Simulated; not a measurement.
**Effective band structure of LiZn**

Wanted: the spectral function A(k,E) of LiZn along the parent's path.

Calculated with an electronic-structure code; DFT, r2SCAN, plane-wave PAW, default files, scalar-relativistic, in the first sound run; inputs show where later runs differ.

## Step 1: The starting structure

It takes space group Fd-3m (No. 227, cubic). The conventional cell has a = 6.234 Å, b = 6.234 Å, c = 6.234 Å, α = 90.00°, β = 90.00°, γ = 90.00°. Zn has 4 Zn at 2.70 Å and 4 Li at 2.70 Å nearest. Nearest to Li lie 4 Li at 2.70 Å and 4 Zn at 2.70 Å. Farther neighbours are not listed.

## Step 2: Unfolding onto the small cell

The supercell folds the bands of 4 small cells together. Projecting each state on the small cell's wave vectors undoes that and gives the initial-state part of what angle-resolved photoemission maps, without matrix elements.

File input.yaml:

```yaml
crystal:
  lattice:
    - [0.0, 3.117, 3.117]
    - [3.117, 0.0, 3.117]
    - [3.117, 3.117, 0.0]
  atoms:
    - { symbol: Zn, position: [0.25, 0.25, 0.25] }
    - { symbol: Zn, position: [0.0, 0.0, 0.0] }
    - { symbol: Li, position: [0.75, 0.75, 0.75] }
    - { symbol: Li, position: [0.5, 0.5, 0.5] }
kpoints:
  mp_grid: { grid: [10, 10, 10] }
  band_path:
    path:
      - [[0.0, 0.0, 0.0], [0.5, 0.0, 0.5], [0.625, 0.25, 0.625]]
      - [[0.375, 0.375, 0.75], [0.0, 0.0, 0.0], [0.5, 0.5, 0.5], [0.5, 0.25, 0.75], [0.5, 0.0, 0.5]]
    npoints: 8
scf:
  occupations: { method: fermi_dirac, width: 0.05 }
  n_extra_bands: 10
hamiltonian:
  xc: r2scan
  pseudopotentials: { kind: paw }
output:
  forces: true
  stress: true
  dos:
    projected: true
    de: 0.05
    e_range: [-30, 12]
    nscf_kmesh: { grid: [14, 14, 14] }
  fatbands: true
  eigenstates:
    kpoints:
      - [0.0, 0.0, 0.0]
      - [0.08333333, 0.0, 0.08333333]
      - [0.16666667, 0.0, 0.16666667]
      - [0.25, 0.0, 0.25]
      - [0.33333333, 0.0, 0.33333333]
      - [0.41666667, 0.0, 0.41666667]
      # [... 42 more points ...]
      - [-0.33333333, -0.33333333, 0.0]
      - [-0.41666667, -0.41666667, 0.0]
    e_range: [-9.0, 4.0]
    unfold: { supercell_matrix: [[2, 1, 1], [1, 2, 1], [1, 1, 2]] }
  write_density: true
  write_potential: true
  elf: true
  volumetric_format: npy
```

Run with:

```bash
> dft run input.yaml --threads 4 --pin off --max-ram 10240MiB --backend cpu --events-out ev --progress --plain --runs-dir out
```

Numbers of over 12 decimals in the logs are rounded to 6 here.

Output:

```text
scf.n_extra_bands = 10 over 15 filled bands (N_el = 30.0): the run solves 25 bands
Engine: dft, x86_64-unknown-linux-gnu
Pseudopotentials: kind: paw
Pseudopotential: Zn, paw, valence charge 12, recommended cutoff 500 eV (meta_gga), Zn.paw
Pseudopotential: Li, paw, valence charge 3, recommended cutoff 500 eV (meta_gga), Li.paw
Functional definition: r2SCAN
  parameter k0 = 0.174
  parameter k1 = 0.065
  parameter a1 = 4.9479
  exchange = r2scan_x(k0 = k0, k1 = k1, a1 = a1)
  correlation = r2scan_c
Crystal: 4 atoms, lattice volume = 60.568 Å³
Basis set: ecut = 500 eV, 1471 PW (Γ), exchange–correlation on 144×144×144 points (64 copies of the dense FFT grid, shifted against one another)
Bands: 25, of which v1, the nominal top of the filled ones, is band 15 counted from 1 (14 counted from 0)
Symmetry: 48 space group operations
Space group: Fd-3m (ITA 227), of the structure as read, at distance tolerance 3.9e-5 Å
k-points: 47 of 1000
Non-local potential: Zn, projectors of the file, l = 0: 2, l = 1: 2, l = 2: 3, l = 3: 1
Non-local potential: Li, projectors of the file, l = 0: 3, l = 1: 2, l = 2: 1
PAW form: soft (Blöchl's): semilocal exchange-correlation on the pseudo side does not see the compensation charge
PAW frozen core: Zn, regenerated for the run's functional (the file was generated under x = pbe(κ = 0.804, μ = 0.219515), c = pbe(β = 0.066725))
PAW one-centre angular grid: Zn, 590 points (default); XC on 261 of its mesh's 2673 points in the sphere
PAW one-centre angular grid: Li, 302 points (default); XC on 327 of its mesh's 2665 points in the sphere
Initial density: superposition of atomic densities (neutral atoms: chi_scale 0, normalization atom), corrected by the library's trained network
Initial wavefunctions: pseudopotential atomic-orbital guess
Functional: x = r2scan, c = r2scan; τ floored in thin density (d = 2e-4 eV/Å³)
SCF iter   1: F=—  HF=-7062.423299 eV  |F-HF|=—  |Δ(HF+E_count)|=         —  Δρ=1.63e-2  dr2=9.54e-2  dr2_τ=3.10e-3  ethr=1.77e-3  ⟨swp⟩=5.7  Hψ=5226  notcnv=0  defer=33
preconditioner: auto → Kerker (q_TF=auto, 2.427 Å⁻¹)  [metal: Δε(μ)=0.091 eV  Ē_g=14.469 eV  σ=0.050 eV  W_gap=0.42  n_scr=14 (ndim 8)  ℏωp=24.3 eV  f_vac=0.000  D(μ)=0.99/eV (n_scr^D=0)]
SCF iter   2: F=—  HF=-7062.424035 eV  |F-HF|=—  |Δ(HF+E_count)|=   7.36e-4  Δρ=2.13e-3  dr2=3.40e-3  dr2_τ=3.99e-4  ethr=3.18e-4  ⟨swp⟩=2.4  Hψ=2503  notcnv=0  defer=164
SCF iter   3: F=—  HF=-7062.419710 eV  |F-HF|=—  |Δ(HF+E_count)|=   4.32e-3  Δρ=2.83e-3  dr2=6.08e-3  dr2_τ=1.46e-5  ethr=1.13e-5  ⟨swp⟩=2.0  Hψ=1922  notcnv=0  defer=164
SCF iter   4: F=—  HF=-7062.418482 eV  |F-HF|=—  |Δ(HF+E_count)|=   1.23e-3  Δρ=7.60e-4  dr2=9.31e-4  dr2_τ=3.76e-6  ethr=1.13e-5  ⟨swp⟩=2.5  Hψ=1593  notcnv=0  defer=164
SCF iter   5: F=—  HF=-7062.418499 eV  |F-HF|=—  |Δ(HF+E_count)|=   1.76e-5  Δρ=2.93e-4  dr2=1.35e-4  dr2_τ=2.97e-7  ethr=3.10e-6  ⟨swp⟩=2.8  Hψ=1640  notcnv=0  defer=164
SCF iter   6: F=—  HF=-7062.418526 eV  |F-HF|=—  |Δ(HF+E_count)|=   2.64e-5  Δρ=1.41e-4  dr2=1.54e-5  dr2_τ=5.05e-8  ethr=4.51e-7  ⟨swp⟩=2.6  Hψ=1619  notcnv=0  defer=164
SCF iter   7: F=—  HF=-7062.418537 eV  |F-HF|=—  |Δ(HF+E_count)|=   1.11e-5  Δρ=1.47e-5  dr2=2.17e-7  dr2_τ=2.81e-9  ethr=5.13e-8  ⟨swp⟩=2.4  Hψ=1609  notcnv=0  defer=164
SCF iter   8: F=-7062.418537 eV  HF=-7062.418537 eV  |F-HF|=6.33e-9  |Δ(HF+E_count)|=   1.42e-7  Δρ=4.39e-6  dr2=1.24e-8  dr2_τ=6.02e-11  ethr=3.33e-10  ⟨swp⟩=11.9  Hψ=7621  notcnv=0
SCF 1 converged in 8 iterations: F = -7062.418537 eV  dr2 = 1.24e-8
  greatest PAW one-centre occupation: 0.999 electrons in one spin orbital (limit 2), on the Li atom at site 3 (counted from 0), in its partial waves of l = 0
NSCF: frozen V_eff on 50 k-points
NSCF: frozen V_eff on 104 k-points
[...]
SCF converged after 8 iterations
Free energy (F): -7062.418537 eV
Harris-Foulkes:  -7062.418537 eV  (|F-HF|=6.33e-9)
Internal energy: -7062.409300 eV  (E = F + TS)
E sigma→0 (E₀):  -7062.413918 eV
Entropy (-TS):   -0.009237 eV (-2.309 meV/atom)
Fermi energy:    6.026290 eV
--- Per-component energies (eV) ---
  E_band       = -170.361593
  E_kinetic    = 304.156580
  E_local      = -3939.378092  (includes V_loc(G=0)·N_el)
  E_nonlocal   = 1158.233461
  E_hartree    = 1636.377146
  E_xc         = -269.287161
  E_vxc        = -138.877553  (∫ρ·V_xc dr)
  E_paw        = -3733.805098  (= ΣΔE_a)
  E_vpaw       = -835.874071  (= ΣTr[D̂ρ^β])
  E_aug_tail   = -0.000308  (compensation charges beyond the density's cutoff)
  E_vtau       = 8.617812  (kinetic-family band-sum trace: ∫τ·v_τ [+ j·A + Jᵃ·Aᵃ] dr)
  E_ewald      = -2218.340591
  E_core_change = -0.365237  (= ΣΔE_core)
  E_smearing   = -0.009237  (= −TS)
  E_closure    = -0.000000  (closes the sum)
  Σ components = -7062.418537   (vs F -7062.418537, Δ=0.00e0)
--- Forces (eV/Å), atoms counted from 1 ---
  atom   1  Zn     0.00000000     0.00000000    -0.00000000
  atom   2  Zn     0.00000000    -0.00000000    -0.00000000
  atom   3  Li    -0.00000000     0.00000000     0.00000000
  atom   4  Li    -0.00000000    -0.00000000    -0.00000000
  max |Σ_I F_I| component: 5.55e-17 eV/Å
--- Stress (GPa, compression-positive) ---
       -2.681507       0.000000      -0.000000
        0.000000      -2.681507       0.000000
       -0.000000       0.000000      -2.681507
  P = ⅓ Tr σ = -2.6815 GPa (-26.815 kbar)
--- Band table (eV; the first three rows and the last of 47) ---
  k-point 0: bands = [... 11 lower, -0.7712, -0.7712, 9.6654, 9.6654, 9.6654, 9.8410, 9.8410, 9.8410, ... 6 higher]
  k-point 1: bands = [... 11 lower, -0.7704, -0.7704, 7.8280, 8.9920, 8.9920, 10.5398, 10.6656, 10.6656, ... 6 higher]
  k-point 2: bands = [... 11 lower, -0.7702, -0.7702, 5.9463, 8.4456, 8.4456, 10.3257, 10.9414, 10.9414, ... 6 higher]
  k-point 46: bands = [... 11 lower, -0.7244, 1.9887, 1.9887, 4.6030, 4.6030, 10.8376, 10.8376, 13.3218, ... 6 higher]
```

Run time: 5.1 s. Hardware: 4 threads of Intel Xeon Platinum 8488C (Sapphire Rapids), shared host; peak memory 0.66 GiB; 19 s of CPU time.

The column dr2 measures how far the density is from self-consistency, as an energy; F and HF (Harris–Foulkes) agree once it is small.

Numbers from this step:

```
free energy                                    : -7062.4185 eV
energy at zero smearing                        : -7062.4139 eV
smearing term TS                               : 0.009237 eV
Fermi energy                                   : 6.026 eV
symmetry operations                            : 48
pressure                                       : -2.682 GPa
zero of energy                                 : Fermi level
share of occupied states in no projected shell : 0.051 of the occupied states in the window
DOS at the Fermi level                         : 1.251 states/eV/cell
```

A(k,E), total over k along the path and E. Zero: Fermi level.

Ten even steps from '0' (0.00 eV⁻¹) to '9' (3.00 eV⁻¹), each cell a mean:
```
000000001020000000000400000102
000000001000000000000362100100
000001001000000000001022000100
000000001000000000000000000200
000000000200000000000000000010
000001000100000000020000000010
000000000120000000000000000022
000000000022000000000000000003
000010000001000000010000000000
000000000000000000000000000000
000000000000000000000000000000
000000000000000000200000000000
000000000000000000000000000000
000200000001000000000000000000
000000000000000000000000000000
001000000000200000000000000000
001000000000010002000000000000
011000000000020011000000000000
578766775677676576567665677667
896676667766689898776777766776
410000000000002410000000000000
000000000000000000000000000000
```
Columns: k along the path (Å⁻¹) from 0 to 9.37 (not evenly spaced); rows upwards: E (eV) from -8.75 to 2.85.

The electronic bands at the labelled points (eV, zero at the Fermi level; # counts the bands kept):

```csv
point,#10,#11,#12,#13,#14,#15,#16,#17
Γ,-6.85,-6.85,3.59,3.59,3.59,3.77,3.77,3.77
halfway,-6.92,-6.63,0.05,0.32,0.32,3.21,3.78,7.63
X,-6.84,-4.21,-4.21,-0.92,-0.92,2.87,2.87,10.89
halfway,-6.82,-4.26,-4.09,-1.37,-0.77,2.91,3.69,9.87
U,-6.79,-4.55,-3.74,-1.91,-0.33,3.03,5.44,8.37
jump to K,-6.79,-4.55,-3.74,-1.91,-0.33,3.03,5.44,8.37
halfway,-6.82,-6.63,-1.06,-0.34,2.40,3.92,4.95,5.34
Γ,-6.85,-6.85,3.59,3.59,3.59,3.77,3.77,3.77
halfway,-6.85,-6.85,-0.99,2.18,2.18,4.12,4.53,4.53
L,-6.87,-5.59,-3.87,1.83,1.83,3.43,3.43,3.78
halfway,-6.81,-5.24,-3.59,-0.77,0.16,4.00,4.76,7.19
W,-6.80,-4.07,-4.07,-1.52,-1.52,5.20,5.20,6.71
halfway,-6.81,-4.14,-4.14,-1.24,-1.24,3.74,3.74,8.78
X,-6.84,-4.21,-4.21,-0.92,-0.92,2.87,2.87,10.89
```

Of the projections kept (Zn s, Zn d, Li s, not projected), the largest for each band there; the rest of the weight can lie on other orbitals:

```csv
point,#10,#11,#12,#13,#14,#15,#16,#17
Γ,Zn d 1.00,Zn d 1.00,not projected 1.00,not projected 1.00,not projected 1.00,not projected 1.00,not projected 1.00,not projected 1.00
X,Zn d 1.00,Zn s 0.69,Zn s 0.69,not projected 1.00,not projected 1.00,Li s 0.72,Li s 0.72,not projected 1.00
U,Zn d 1.00,Zn s 0.88,Zn s 0.70,Li s 0.84,not projected 1.00,Li s 0.69,not projected 0.90,not projected 1.00
K,Zn d 1.00,Zn s 0.88,Zn s 0.70,Li s 0.84,not projected 1.00,Li s 0.69,not projected 0.90,not projected 1.00
Γ,Zn d 1.00,Zn d 1.00,not projected 1.00,not projected 1.00,not projected 1.00,not projected 1.00,not projected 1.00,not projected 1.00
L,Zn d 1.00,Zn s 0.68,Li s 0.71,not projected 1.00,not projected 1.00,not projected 1.00,not projected 1.00,Zn s 0.70
```

Peaks of A(k,E) at the labelled points: for each region the eleven nearest the zero at most, each over 6 % of that point's highest, and the highest may be left out; weight and spread sum the levels within three half widths or 0.3 eV, so near peaks share levels. Peaks of the spectral function:

```csv
point,weight on,E (eV),A (1/eV),weight near the peak,rms spread of levels (eV)
Γ,total,-7.93,3.88,0.939,0
Γ,total,-7.43,5.953,1.461,0
Γ,total,-6.85,4.121,1.004,0.006
H,total,-7.41,4.495,1.074,0
H,total,-7.03,5.746,1.409,0
N,total,-7.45,4.291,1.049,0.012
N,total,-7.11,4.043,1.437,0.124
N,total,-6.85,2.309,1.437,0.124
N,total,-4.21,0.634,0.157,0
N,total,-0.93,3.844,0.973,0
N,total,2.87,3.186,0.801,0
P,total,-7.43,5,1.232,0.004
P,total,-7.03,3.661,1.293,0.092
P,total,-6.85,2.568,1.293,0.092
```

The DOS has structure finer than the step of the table below, so its rows give means over 1 eV, whole bins alone (the curve runs from -9.38 to 9.32 eV). Peaks (eV: height): total -7.5: 40.6, -7.1: 25.8, -6.9: 25.1; Zn 3d -7.5: 39.7, -7.1: 25.0, -6.9: 24.9; Zn 4s -7.3: 1.55, -7.1: 0.471, -5.6: 0.719, -3.5: 1.11; Li 2s -7.5: 0.442, -3.5: 0.622, -1.7: 0.831, 3.5: 0.735; Zn 4p* = Li 2p* 3.7: 0.727, 5.7: 0.652, 6.9: 0.745, 7.8: 1.19.

* holds the states left over by the projection beside any projected weight of its own, shared among the starred shells. DOS against E, zero at the Fermi level; means over each step; values in states/eV/cell:

```csv
E (eV),total,Zn 3d,Zn 4s,Li 2s,Zn 4p* = Li 2p*
-8,1.74,1.60,0.0654,0.0713,8.6e-4
-7,18.6,18.0,0.396,0.203,0.0114
-6,0.809,0.190,0.408,0.205,0.00282
-5,0.745,0.0824,0.548,0.0988,0.00829
-4,0.467,0.0167,0.302,0.123,0.0124
-3,0.850,0.0211,0.516,0.235,0.0390
-2,0.687,0.0121,0.249,0.294,0.0661
-1,1.38,0.0151,0.256,0.482,0.312
0,1.25,0.00937,0.170,0.246,0.413
1,0.878,0.00464,0.0907,0.0880,0.347
2,0.434,0.00173,0.0457,0.0216,0.183
3,0.813,0.00819,0.155,0.341,0.154
4,1.99,0.0112,0.302,0.415,0.633
5,1.43,0.00449,0.124,0.154,0.574
6,1.24,0.00259,0.0638,0.110,0.534
7,1.49,0.00208,0.0594,0.150,0.640
8,1.84,0.00153,0.0643,0.240,0.768
```

This run's widths, added to any smearing of the DOS itself: Gaussian 0.3 eV, Lorentzian 0.05 eV plus 0.03 an eV of depth. Table of intensity by binding energy, zero at the Fermi level; values in % of the maximum within 13 eV:

```csv
binding energy (eV),21.2 eV,100 eV,1486.7 eV,2984.3 eV,8047.8 eV
-1.0,0.157,0.0699,0.0799,0.109,0.285
-0.5,0.272,0.0817,0.101,0.154,0.467
0.0,4.10,0.186,0.511,1.34,5.98
0.5,9.56,0.340,1.06,2.97,13.8
1.0,11.0,0.407,1.14,3.27,15.7
1.5,12.2,0.467,1.12,3.20,15.8
2.0,4.11,0.347,0.943,2.74,13.9
2.5,2.93,0.405,1.20,3.54,18.2
3.0,4.55,0.562,1.70,5.11,26.5
3.5,7.65,0.811,2.48,7.50,39.1
4.0,1.96,0.605,1.12,2.67,12.4
4.5,2.00,0.927,1.74,4.15,19.3
5.0,3.49,1.56,2.83,6.60,30.4
5.5,5.84,2.65,4.06,8.29,35.0
6.0,8.10,4.67,5.52,8.11,24.4
6.5,21.1,18.7,19.0,19.9,25.6
7.0,83.6,84.0,83.6,82.4,74.9
7.5,79.9,79.1,79.1,79.0,78.7
8.0,10.4,9.85,9.90,10.1,11.0
8.5,3.04,2.94,2.95,2.99,3.20
9.0,1.50,1.45,1.46,1.48,1.62
```

Maxima picked by a test of local sharpness, so broad peaks and shoulders can be missing; peaks within 0.45 eV of a curve's cut are left out. Valence peaks, by row:

```csv
photon energy (eV),binding energy (eV),height (% of the maximum within 13 eV),main shell,its share (%)
21.2,7.3,100,Zn 3d,95.56
21.2,3.45,7.823,Li 2s,84.66
21.2,1.55,12.33,Li 2s,88.82
100,7.3,100,Zn 3d,99.77
1487,7.3,100,Zn 3d,98.46
2984,7.3,100,Zn 3d,94.51
2984,5.55,8.337,Zn 4s,70.76
2984,3.45,7.678,Zn 4s,92.71
8048,7.3,100,Zn 3d,69.64
8048,5.45,35.31,Zn 4s,95.34
8048,3.45,40.08,Zn 4s,98.65
8048,1.3,16.23,Zn 4s,94.96
```

Shapes are the site's partial DOS without matrix elements, which overweights lines from ligand s bands. The intensity, Zn L-alpha by emission energy less the core level's binding energy, zero at the Fermi level; read off at these points:

emission energy less the core level's binding energy (eV), intensity, Zn L-alpha (% of the unpolarised maximum) and a bar:
```
    -9.00        8.1 ##
    -8.50       15.7 #####
    -8.00       38.5 ###########
    -7.50       86.1 ##########################
    -7.18       99.7 ##############################
    -7.00       93.3 ############################
    -6.50       49.3 ###############
    -6.00       20.3 ######
    -5.50       10.3 ###
    -5.00        6.1 ##
    -4.50        4.0 #
    -4.00        2.8 #
    -3.50        2.1 #
    -3.00        1.7 
    -2.50        1.3 
    -2.00        1.1 
    -1.50        0.9 
    -1.00        0.8 
    -0.50        0.7 
     0.00        0.6 
     0.50        0.5 
     1.00        0.4
```

Window up to 9.3 eV. Shell moments, by row:

```csv
element,shell,occupied states an atom,centre of occupied part (eV),rms width of occupied part (eV),centre up to the window's top (eV),rms width up to the window's top (eV)
Zn,4s,1.417,-4.255,2.061,-2.04,4.25
Zn,3d,9.976,-7.154,0.4144,-7.131,0.6489
Li,2s,0.9307,-3.208,2.403,0.6454,4.662
Zn,4p*,0.3309,-1.157,1.294,4.778,3.341
Li,2p*,0.3309,-1.157,1.294,4.778,3.341
```

Shapes are the site's partial DOS without matrix elements, which overweights lines from ligand s bands. Emission peaks, by row:

```csv
line,energy (eV),height (%)
Zn L-alpha,-7.2,100
```

The broadened DOS, unweighted empty DOS by E, zero at the Fermi level; read off at these points:

```csv
E (eV),"broadened DOS, unweighted empty DOS (states/eV/cell)"
-0.93,1.5e-5
-0.62,0.00268
-0.42,0.0322
-0.12,0.344
-0.03,0.545
0.07,0.750
0.38,1.06
0.68,0.998
0.88,0.922
1.18,0.813
1.48,0.688
1.68,0.588
1.98,0.434
2.17,0.351
2.48,0.267
2.77,0.356
2.98,0.670
3.27,1.42
3.58,2.07
3.77,2.20
4.08,1.97
4.28,1.71
4.58,1.54
4.88,1.45
5.08,1.38
5.38,1.32
5.67,1.28
5.88,1.24
6.17,1.21
6.38,1.32
6.67,1.48
6.97,1.53
7.17,1.50
7.47,1.65
7.78,2.02
7.88,2.03
7.97,1.96
8.28,1.63
8.47,1.55
8.78,1.58
```

Valence density in the ac plane of the conventional cell at fractional y = 0.000, with atoms of Zn and Li within 0.2 Å of it. It is the smooth field of the valence electrons, not physical close to the nuclei.

Ten steps, logarithmic in the rise over the least value, from '0' (0 e/Å³) to '9' (31 e/Å³), each cell a mean:
```
52000025873100005
10000012431000000
00000001110000000
00000000000000000
00000000000000000
10000000000000001
42100000100000013
85200003540000137
96200004651000148
64100001430000125
21000000000000012
00000000000000000
00000000000000000
00000000000000000
00000001221000000
31000014652000002
63000026984100015
```
Columns run along a (6.2 Å), rows up along c (6.2 Å), edges of the conventional cell, whose origin can differ from the input's. Atoms in or near the plane, at fractional coordinates: Zn at (0.50, 0.00), Zn at (0.00, 0.50), Li at (0.00, 0.00), Li at (0.50, 0.50).

ELF in the ac plane of the conventional cell at fractional y = 0.000, with atoms of Zn and Li within 0.2 Å of it. It is the smooth field of the valence electrons, not physical close to the nuclei.

Ten even steps from '0' (0.00) to '9' (0.97), each cell a mean:
```
83034310001233117
10134321112344201
12344432223444321
34444444334444443
34444444344444443
22344432112344432
11234310110244321
00234203861143210
00134205981133210
01234302530244210
12244320001344321
23444433223444433
44444444444444444
23344443333444433
00234422122344310
51034321001244203
95024210001233118
```
Columns run along a (6.2 Å), rows up along c (6.2 Å), edges of the conventional cell, whose origin can differ from the input's. Atoms in or near the plane, at fractional coordinates: Zn at (0.50, 0.00), Zn at (0.00, 0.50), Li at (0.00, 0.00), Li at (0.50, 0.50).

Electrostatic potential energy in the ac plane of the conventional cell at fractional y = 0.000, with atoms of Zn and Li within 0.2 Å of it. With pseudopotentials it is smooth inside the atoms' cores, unlike the true potential.

Ten even steps from '_' (-35 eV) to '@' (8 eV), each cell a mean:
```
::++%%@@@@@@**..____--%%@@@@@@##--
**%%@@@@@@@@%%==::--**@@@@@@@@%%##
@@@@@@@@@@@@@@%%##%%@@@@@@@@@@@@@@
@@@@@@@@@@@@@@@@@@@@@@@@@@@@@@@@@@
@@@@@@@@@@@@@@@@@@@@@@@@@@@@@@@@@@
%%%%@@@@@@@@@@@@@@@@@@@@@@@@@@@@%%
--++%%@@@@@@@@%%**##%%@@@@@@@@**--
__..**@@@@@@%%++::--##@@@@@@%%--__
__..++@@@@@@%%==__::**@@@@@@##::__
..--##@@@@@@@@**==++%%@@@@@@%%==..
++##@@@@@@@@@@@@%%%%@@@@@@@@@@%%**
@@@@@@@@@@@@@@@@@@@@@@@@@@@@@@@@@@
@@@@@@@@@@@@@@@@@@@@@@@@@@@@@@@@@@
@@@@@@@@@@@@@@@@@@@@@@@@@@@@@@@@@@
%%@@@@@@@@@@@@##++**%%@@@@@@@@@@%%
==**@@@@@@@@##--....++%%@@@@@@%%++
..==%%@@@@@@++..____--%%@@@@@@**::
```
Columns run along a (6.2 Å; values clipped at the 3rd and 97th percentile), rows up along c (6.2 Å), edges of the conventional cell, whose origin can differ from the input's. Atoms in or near the plane, at fractional coordinates: Zn at (0.50, 0.00), Zn at (0.00, 0.50), Li at (0.00, 0.00), Li at (0.50, 0.50).

The spectra weight each projected shell by its atomic cross section (Dirac–Hartree–Slater) and angular factor, for linear light with the analyser at 0° from the polarisation. Broadening, on top of any smearing of the DOS itself: a Gaussian of 0.3 eV and a Lorentzian of 0.05 eV plus 0.03 times the binding energy (full widths), Fermi edge at 300 K. Curves are cut 10 eV under the photon energy, above any shell that the free atom's threshold puts out of reach, or at the lower edge of the window: 9.4 eV at 21.2 eV, 9.4 eV at 100 eV, 9.4 eV at 1486.7 eV, 9.4 eV at 2984.3 eV and 9.4 eV at 8047.8 eV. A star in tables and legends marks shells that hold the states left over by the projection (5.1 % of the filled ones), a stand-in for orbitals that the files don't project on. Dipole terms alone, which is rough above 3 keV; no background, satellites or final-state effects.

How the area divides among the shells (%):

```csv
shell,21.2 eV,100 eV,1486.7 eV,2984.3 eV,8047.8 eV
Zn 4s,1.3,0.9,7.2,22.2,67.9
Zn 3d,71.7,98.7,92.4,76.9,31.1
Li 2s,23.8,0.4,0.1,0.2,0.2
Zn 4p*,2.0,0.0,0.3,0.7,0.8
```

[end of part 1 of 2]

[Logs are printed without paths, hosts, clocks, repeated set-up lines and the standing remarks that a program may print on its own settings, such as how far it seeks lower states.]

[Hosts, paths, dates, database ids (printed as entryN), source tags and the programs' standing remarks are cut or masked in the printed files.]

[Maps of the electrostatic potential energy from the program leave out the sawtooth potential of an applied field or a dipole correction, so their vacuum need not be flat; work functions include it.]
